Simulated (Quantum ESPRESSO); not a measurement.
# CaF2 (Fm-3m): a volume series of phonon spectra, part 3 of 8

Wanted: mode Grüneisen parameters of CaF2 and a free-energy fit over volumes.

Experimental results on record:
- heat capacity C_P per formula unit 68.7 J/mol/K near room temperature (given in “High-Throughput Prediction of Finite-Temperature Properties using the Quasi-Harmonic Approximation”, 2016, arXiv:1603.06924)

Quantum ESPRESSO 7.5; DFT LDA, scalar-relativistic, plane waves, PseudoDojo norm-conserving pseudopotentials.

So far. Step 2 (A first coarse run): The start is under -6.8 GPa at this level and looks like an insulator or semiconductor on this mesh. Step 3 (Relaxation): After the last step pw.x solved the final cell once more on a basis chosen for it, which moves the energy without moving the atoms.

### 4. Ground state at this cell

A tight ground state at this cell gives the energy of this member; its pressure is the stress at this cutoff, which can carry an offset from the finite basis.

The input, scf.in:

```
&control
   calculation = 'scf'
   prefix = 'x'
   outdir = './tmp'
   pseudo_dir = './pseudo'
   tprnfor = .true.
   tstress = .true.
/
&system
   ibrav = 0
   nat = 3
   ntyp = 2
   ecutwfc = 84.0
   occupations = 'fixed'
   nbnd = 14
/
&electrons
   conv_thr = 1.0d-12
   mixing_beta = 0.7
   electron_maxstep = 100
/
ATOMIC_SPECIES
 Ca     40.0780  Ca.upf
 F      18.9984  F.upf
CELL_PARAMETERS angstrom
     0.000000000    2.660207728    2.660207728
     2.660207728    0.000000000    2.660207728
     2.660207728    2.660207728    0.000000000
ATOMIC_POSITIONS crystal
 Ca     0.000000000   0.000000000   0.000000000
 F      0.250000000   0.250000000   0.250000000
 F      0.750000000   0.750000000   0.750000000
K_POINTS automatic
 8 8 8 0 0 0
```

On the command line:

```sh
OMP_NUM_THREADS=1 mpirun -n 4 pw.x -nk 4 -in scf.in > scf.out
```

Log:

```text
[banner, memory and clock lines left out]
Program PWSCF v.7.5

     Message from routine setup:
     using ibrav=0 with symmetry is DISCOURAGED, use correct ibrav instead

     G-vector sticks info

     bravais-lattice index     =            0
     lattice parameter (alat)  =       7.1093  a.u.
     unit-cell volume          =     254.0816 (a.u.)^3
     number of atoms/cell      =            3
     number of atomic types    =            2
     number of electrons       =        24.00
     number of Kohn-Sham states=           14
     kinetic-energy cutoff     =      84.0000  Ry
     charge density cutoff     =     336.0000  Ry
     scf convergence threshold =      1.0E-12
     mixing beta               =       0.7000
     number of iterations used =            8  plain     mixing
     Exchange-correlation= SLA  PW   NOGX NOGC
                           (   1   4   0   0   0   0   0)

     celldm(1)=   7.109342  celldm(2)=   0.000000  celldm(3)=   0.000000
     celldm(4)=   0.000000  celldm(5)=   0.000000  celldm(6)=   0.000000

     crystal axes: (cart. coord. in units of alat)
               a(1) = (   0.000000   0.707107   0.707107 )
               a(2) = (   0.707107   0.000000   0.707107 )
               a(3) = (   0.707107   0.707107   0.000000 )

     reciprocal axes: (cart. coord. in units 2 pi/alat)
               b(1) = ( -0.707107  0.707107  0.707107 )
               b(2) = (  0.707107 -0.707107  0.707107 )
               b(3) = (  0.707107  0.707107 -0.707107 )

     PseudoPot. # 1 for Ca read from file:
     ./pseudo/Ca.upf
     Pseudo is Norm-conserving + core correction, Zval = 10.0
     Using radial grid of 1724 points,  6 beta functions with:
                l(1) =   0
                l(2) =   0
                l(3) =   1
                l(4) =   1
                l(5) =   2
                l(6) =   2

     PseudoPot. # 2 for F  read from file:
     ./pseudo/F.upf
     Pseudo is Norm-conserving + core correction, Zval =  7.0
     Using radial grid of  824 points,  5 beta functions with:
                l(1) =   0
                l(2) =   0
                l(3) =   1
                l(4) =   1
                l(5) =   2

     atomic species   valence    mass     pseudopotential
     Ca               10.00    40.07800     Ca( 1.00)
     F                 7.00    18.99840     F ( 1.00)

     48 Sym. Ops., with inversion, found

   Cartesian axes

     site n.     atom                  positions (alat units)
         1        Ca     tau(   1) = (   0.0000000   0.0000000   0.0000000  )
         2        F      tau(   2) = (   0.3535534   0.3535534   0.3535534  )
         3        F      tau(   3) = (   1.0606602   1.0606602   1.0606602  )

     number of k points=    29
                       cart. coord. in units 2pi/alat
        k(    1) = (   0.0000000   0.0000000   0.0000000), wk =   0.0039062
        k(    2) = (   0.0883883   0.0883883  -0.0883883), wk =   0.0312500
        k(    3) = (   0.1767767   0.1767767  -0.1767767), wk =   0.0312500
        k(    4) = (   0.2651650   0.2651650  -0.2651650), wk =   0.0312500
        k(    5) = (  -0.3535534  -0.3535534   0.3535534), wk =   0.0156250
        k(    6) = (   0.1767767   0.0000000   0.0000000), wk =   0.0234375
        k(    7) = (   0.2651650   0.0883883  -0.0883883), wk =   0.0937500
        k(    8) = (   0.3535534   0.1767767  -0.1767767), wk =   0.0937500
        k(    9) = (  -0.2651650  -0.4419417   0.4419417), wk =   0.0937500
        k(   10) = (  -0.1767767  -0.3535534   0.3535534), wk =   0.0937500
        k(   11) = (  -0.0883883  -0.2651650   0.2651650), wk =   0.0937500
        k(   12) = (   0.0000000  -0.1767767   0.1767767), wk =   0.0468750
        k(   13) = (   0.3535534   0.0000000   0.0000000), wk =   0.0234375
        k(   14) = (   0.4419417   0.0883883  -0.0883883), wk =   0.0937500
        k(   15) = (  -0.1767767  -0.5303301   0.5303301), wk =   0.0937500
        k(   16) = (  -0.0883883  -0.4419417   0.4419417), wk =   0.0937500
[...]
k(   22) = (   0.3535534   0.1767767   0.0000000), wk =   0.0937500
        k(   23) = (  -0.2651650  -0.4419417   0.6187184), wk =   0.1875000
        k(   24) = (  -0.1767767  -0.3535534   0.5303301), wk =   0.0937500
        k(   25) = (  -0.1767767  -0.5303301   0.7071068), wk =   0.0937500
        k(   26) = (  -0.0883883  -0.4419417   0.6187184), wk =   0.1875000
        k(   27) = (   0.0000000  -0.3535534   0.5303301), wk =   0.0937500
        k(   28) = (  -0.7071068   0.1767767  -0.0000000), wk =   0.0468750
        k(   29) = (  -0.7071068   0.3535534   0.0000000), wk =   0.0234375

     Dense  grid:    26469 G-vectors     FFT dimensions: (  45,  45,  45)

     Initial potential from superposition of free atoms

     starting charge      23.9957, renormalised to      24.0000
     Starting wfcs are   13 randomized atomic wfcs +    1 random wfcs

     per-process dynamical memory:    25.0 Mb

     Self-consistent Calculation

     iteration #  1     ecut=    84.00 Ry     beta= 0.70
     Davidson diagonalization with overlap
     ethr =  1.00E-02,  avg # of iterations =  6.2

     total energy              =    -176.05144417 Ry
     estimated scf accuracy    <       0.30711820 Ry

     iteration #  2     ecut=    84.00 Ry     beta= 0.70
     Davidson diagonalization with overlap
     ethr =  1.28E-03,  avg # of iterations =  4.5

     total energy              =    -176.14689059 Ry
     estimated scf accuracy    <       0.28868230 Ry

     iteration #  3     ecut=    84.00 Ry     beta= 0.70
     Davidson diagonalization with overlap
     ethr =  1.20E-03,  avg # of iterations =  2.0

     total energy              =    -176.20283601 Ry
     estimated scf accuracy    <       0.00197407 Ry

     iteration #  4     ecut=    84.00 Ry     beta= 0.70
     Davidson diagonalization with overlap
     ethr =  8.23E-06,  avg # of iterations =  9.0

     total energy              =    -176.20584738 Ry
     estimated scf accuracy    <       0.00299721 Ry

     iteration #  5     ecut=    84.00 Ry     beta= 0.70
     Davidson diagonalization with overlap
     ethr =  8.23E-06,  avg # of iterations =  2.3

     total energy              =    -176.20575038 Ry
     estimated scf accuracy    <       0.00066459 Ry

     iteration #  6     ecut=    84.00 Ry     beta= 0.70
     Davidson diagonalization with overlap
     ethr =  2.77E-06,  avg # of iterations =  5.4

     total energy              =    -176.20585560 Ry
     estimated scf accuracy    <       0.00002481 Ry

     iteration #  7     ecut=    84.00 Ry     beta= 0.70
     Davidson diagonalization with overlap
     ethr =  1.03E-07,  avg # of iterations =  5.3

     total energy              =    -176.20587445 Ry
     estimated scf accuracy    <       0.00000066 Ry

     iteration #  8     ecut=    84.00 Ry     beta= 0.70
     Davidson diagonalization with overlap
     ethr =  2.76E-09,  avg # of iterations =  3.1

     total energy              =    -176.20587423 Ry
     estimated scf accuracy    <       0.00000055 Ry

     iteration #  9     ecut=    84.00 Ry     beta= 0.70
     Davidson diagonalization with overlap
     ethr =  2.28E-09,  avg # of iterations =  2.0

     total energy              =    -176.20587434 Ry
     estimated scf accuracy    <          2.6E-09 Ry

     iteration # 10     ecut=    84.00 Ry     beta= 0.70
     Davidson diagonalization with overlap
     ethr =  1.10E-11,  avg # of iterations =  5.8

     total energy              =    -176.20587435 Ry
     estimated scf accuracy    <          4.7E-10 Ry

     iteration # 11     ecut=    84.00 Ry     beta= 0.70
     Davidson diagonalization with overlap
     ethr =  1.97E-12,  avg # of iterations =  2.0

     total energy              =    -176.20587435 Ry
     estimated scf accuracy    <          2.2E-11 Ry

     iteration # 12     ecut=    84.00 Ry     beta= 0.70
     Davidson diagonalization with overlap
     ethr =  1.00E-13,  avg # of iterations =  4.2

     total energy              =    -176.20587435 Ry
     estimated scf accuracy    <          2.2E-12 Ry

     iteration # 13     ecut=    84.00 Ry     beta= 0.70
     Davidson diagonalization with overlap
     ethr =  1.00E-13,  avg # of iterations =  1.0

     End of self-consistent calculation

          k = 0.0000 0.0000 0.0000 (  3287 PWs)   bands (ev):

   -31.3782 -15.9013 -14.9552 -12.5553 -12.5553 -12.5553   1.3533   1.3533
     1.3533   3.4973   3.4973   3.4973  11.1951  13.1232

          k = 0.0884 0.0884-0.0884 (  3317 PWs)   bands (ev):

   -31.3700 -15.9580 -15.0071 -12.5646 -12.5646 -12.4665   1.4352   1.4352
     1.5117   3.2930   3.4159   3.4159  11.6124  13.1649

          k = 0.1768 0.1768-0.1768 (  3317 PWs)   bands (ev):

   -31.3502 -16.0580 -15.1735 -12.5870 -12.5870 -12.2414   1.6476   1.6476
     1.8848   2.8679   3.2130   3.2130  12.5318  13.2618

          k = 0.2652 0.2652-0.2652 (  3305 PWs)   bands (ev):

   -31.3303 -16.1086 -15.3885 -12.6092 -12.6092 -12.0079   1.8956   1.8956
     2.2388   2.5139   2.9853   2.9853  13.3526  13.3901

          k =-0.3536-0.3536 0.3536 (  3316 PWs)   bands (ev):

   -31.3221 -16.1113 -15.4945 -12.6183 -12.6183 -11.9098   2.0208   2.0208
     2.3564   2.4048   2.8716   2.8716  13.3880  13.9714

          k = 0.1768 0.0000 0.0000 (  3307 PWs)   bands (ev):

   -31.3673 -15.9808 -15.0157 -12.5787 -12.5787 -12.4196   1.4192   1.4192
     1.6606   2.9918   3.5097   3.5097  11.7489  13.0848

          k = 0.2652 0.0884-0.0884 (  3311 PWs)   bands (ev):

   -31.3514 -16.0688 -15.1367 -12.6045 -12.5734 -12.2594   1.5513   1.5635
     2.0468   2.5189   3.3992   3.4350  12.4213  13.1598

          k = 0.3536 0.1768-0.1768 (  3300 PWs)   bands (ev):

   -31.3315 -16.1153 -15.3651 -12.6266 -12.5391 -12.0737   1.7488   1.7715
     2.1507   2.4965   3.1805   3.2276  12.7651  13.6788

          k =-0.2652-0.4419 0.4419 (  3300 PWs)   bands (ev):

   -31.3194 -16.0883 -15.5650 -12.6324 -12.5168 -11.9594   1.7654   2.0079
     2.0616   2.7640   2.9506   3.0830  12.8970  13.9923

          k =-0.1768-0.3536 0.3536 (  3301 PWs)   bands (ev):

   -31.3221 -16.0833 -15.5379 -12.6185 -12.5131 -11.9998   1.6722   2.1227
     2.1713   2.6264   2.7565   3.2618  12.9129  13.3991

          k =-0.0884-0.2652 0.2652 (  3319 PWs)   bands (ev):

   -31.3382 -16.0873 -15.3145 -12.5930 -12.5293 -12.1709   1.5511   1.9104
     2.2521   2.4698   2.8985   3.4500  12.7563  13.2671

          k = 0.0000-0.1768 0.1768 (  3303 PWs)   bands (ev):

   -31.3580 -16.0258 -15.1013 -12.5706 -12.5625 -12.3544   1.4503   1.6171
     1.8052   2.9130   3.1806   3.5229  12.1702  13.1694

          k = 0.3536 0.0000 0.0000 (  3327 PWs)   bands (ev):

   -31.3410 -16.1529 -15.1575 -12.6350 -12.6350 -12.1055   1.6086   1.6086
     1.9454   2.4551   3.5005   3.5005  12.4674  13.5266

          k = 0.4419 0.0884-0.0884 (  3311 PWs)   bands (ev):

   -31.3250 -16.2054 -15.3138 -12.6605 -12.5955 -11.9699   1.4982   1.7686
     1.7714   2.9265   3.3910   3.3978  12.3607  13.7858

          k =-0.1768-0.5303 0.5303 (  3295 PWs)   bands (ev):

   -31.3128 -16.1390 -15.5806 -12.6663 -12.4516 -11.9476   1.3212   1.8565
     1.9920   3.1258   3.2296   3.3193  12.3586  14.0805

          k =-0.0884-0.4419 0.4419 (  3290 PWs)   bands (ev):

   -31.3117 -15.9823 -15.7898 -12.6491 -12.3069 -12.0601   1.3665   1.8799
     2.2491   2.7471   3.0841   3.4885  12.4489  14.0614

          k = 0.0000-0.3536 0.3536 (  3310 PWs)   bands (ev):

[...]
k = 0.5303-0.0000 0.0000 (  3310 PWs)   bands (ev):

[...]
k =-0.0884-0.6187 0.6187 (  3297 PWs)   bands (ev):

[...]
k = 0.0000-0.5303 0.5303 (  3282 PWs)   bands (ev):

[...]
k =-0.7071 0.0000 0.0000 (  3306 PWs)   bands (ev):

[...]
k = 0.3536 0.1768 0.0000 (  3314 PWs)   bands (ev):

   -31.3355 -16.1246 -15.2952 -12.6204 -12.5339 -12.1320   1.5500   1.8282
[...]
k =-0.2652-0.4419 0.6187 (  3301 PWs)   bands (ev):

   -31.3195 -16.0974 -15.5559 -12.6456 -12.4134 -12.0505   1.5684   1.7439
[...]
k =-0.1768-0.3536 0.5303 (  3298 PWs)   bands (ev):

   -31.3128 -16.0243 -15.7280 -12.6568 -12.3529 -12.0225   1.5745   1.6511
[...]
k =-0.1768-0.5303 0.7071 (  3311 PWs)   bands (ev):

   -31.3129 -16.2116 -15.4740 -12.6872 -12.5172 -11.8959   1.1993   1.7194
     2.0524   3.1531   3.3318   3.4525  12.2172  13.8782

          k =-0.0884-0.4419 0.6187 (  3298 PWs)   bands (ev):

   -31.3062 -16.0848 -15.7302 -12.6971 -12.3247 -11.9693   1.1816   1.6276
     2.3205   2.8822   3.3985   3.5603  12.2408  13.8206

          k = 0.0000-0.3536 0.5303 (  3293 PWs)   bands (ev):

   -31.3090 -15.9679 -15.8354 -12.6780 -12.1744 -12.1415   1.3789   1.5622
     2.5427   2.5764   3.2880   3.5443  12.3486  13.6802

          k =-0.7071 0.1768-0.0000 (  3308 PWs)   bands (ev):

   -31.3035 -16.2447 -15.5444 -12.7161 -12.5131 -11.7970   0.8832   1.7967
     2.1705   3.1271   3.3886   3.7238  12.0336  13.7908

          k =-0.7071 0.3536 0.0000 (  3268 PWs)   bands (ev):

   -31.3035 -15.9304 -15.9304 -12.7185 -12.1176 -12.1176   1.2508   1.4092
     2.6275   2.6275   3.4436   3.6646  12.2346  13.8218

     highest occupied, lowest unoccupied level (ev):     3.7681   11.1951

!    total energy              =    -176.20587435 Ry
     estimated scf accuracy    <          9.9E-13 Ry

     The total energy is the sum of the following terms:
     one-electron contribution =     -59.30584431 Ry
     hartree contribution      =      42.75555643 Ry
     xc contribution           =     -36.40883897 Ry
     ewald contribution        =    -123.24674751 Ry

     convergence has been achieved in  13 iterations

     Forces acting on atoms (cartesian axes, Ry/au):

     atom    1 type  1   force =     0.00000000    0.00000000   -0.00000000
     atom    2 type  2   force =     0.00000000   -0.00000000   -0.00000000
     atom    3 type  2   force =    -0.00000000    0.00000000    0.00000000

     Total force =     0.000000     Total SCF correction =     0.000000

     Computing stress (Cartesian axis) and pressure

          total   stress  (Ry/bohr**3)                   (kbar)     P=       -0.10
  -0.00000071  -0.00000000  -0.00000000           -0.10       -0.00       -0.00
  -0.00000000  -0.00000071  -0.00000000           -0.00       -0.10       -0.00
   0.00000000  -0.00000000  -0.00000071            0.00       -0.00       -0.10

     XML data file, charge density, pseudopotentials, collected wavefunctions
```

Run time: 12 s. Hardware: 4 MPI ranks of Arm Neoverse V1, shared host; 49 s of CPU time.

On a basis chosen for the relaxed cell the pressure is -0.01 GPa, small enough for phonons.

(Continued in part 4 of 8.)

[Logs are printed without paths, hosts, clocks, repeated set-up lines and the standing remarks that a program may print on its own settings, such as how far it seeks lower states.]

[Hosts, paths, dates, database ids (printed as entryN), source tags and the programs' standing remarks are cut or masked in the printed files.]

[A step with changed settings may run another functional than the one named; its input shows which.]

[Of the runs on displaced cells, only some may be shown.]
